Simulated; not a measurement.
Rows from a G0W0 calculation on AlBO3 (R-3c) (G0W0 on PBE, plane waves, PAW; 4×4×4 mesh, 329 empty bands, screening to 150 eV, plasmon pole), in eV. Spin-orbit coupling is left out.

```csv
row,k,band,start,Σx,Σc at the solution,Vxc
A,Γ,v1,7.348,-27.445,4.539,-21.583
B,Γ,c1,13.525,-7.811,-4.431,-13.580
C,Γ,c2,13.864,-11.074,-4.120,-16.522
D,"(0.250, 0.250, 0.250)",v1,7.152,-27.309,4.532,-21.424
E,"(0.250, 0.250, 0.250)",c2,14.947,-11.546,-4.218,-17.259
F,"(0.250, 0.250, 0.250)",c1,13.289,-7.204,-4.507,-12.982
```

**Question.** Give the quasiparticle energies and the shift of each level.

The quasiparticle equation reads E = start + Σx + Σc(E) − Vxc.

```csv
row,E (eV),shift (eV)
A,6.025,−1.323
B,14.864,+1.339
C,15.191,+1.328
D,5.800,−1.353
E,16.441,+1.494
F,14.560,+1.271
```

Limits: not at the basis limit.

Cost of the run (G0W0, PBE, AlBO3, 10 atoms, k-mesh 4×4×4, cutoff 420 eV, 329 empty bands, screening cutoff 150 eV, plasmon pole): 27 s of wall time on 1 × NVIDIA H100 80GB HBM3 (shared by up to 3 runs) with 3 threads of AMD EPYC 7R13 (Zen 3), shared host.

[Paths, hosts, dates, memory and timing lines, banners, echoed tables and standing remarks are left out of the program output.]

[Logs are printed without paths, hosts, clocks, repeated set-up lines and the standing remarks that a program may print on its own settings, such as how far it seeks lower states.]

[Runs of the session that timed out or met a known fault of the program may be left out.]

[Cells called generated may have been cut or substituted from an entry of the Crystallography Open Database or the Materials Project.]

[Hosts, paths, dates, database ids (printed as entryN), source tags and the programs' standing remarks are cut or masked in the printed files.]
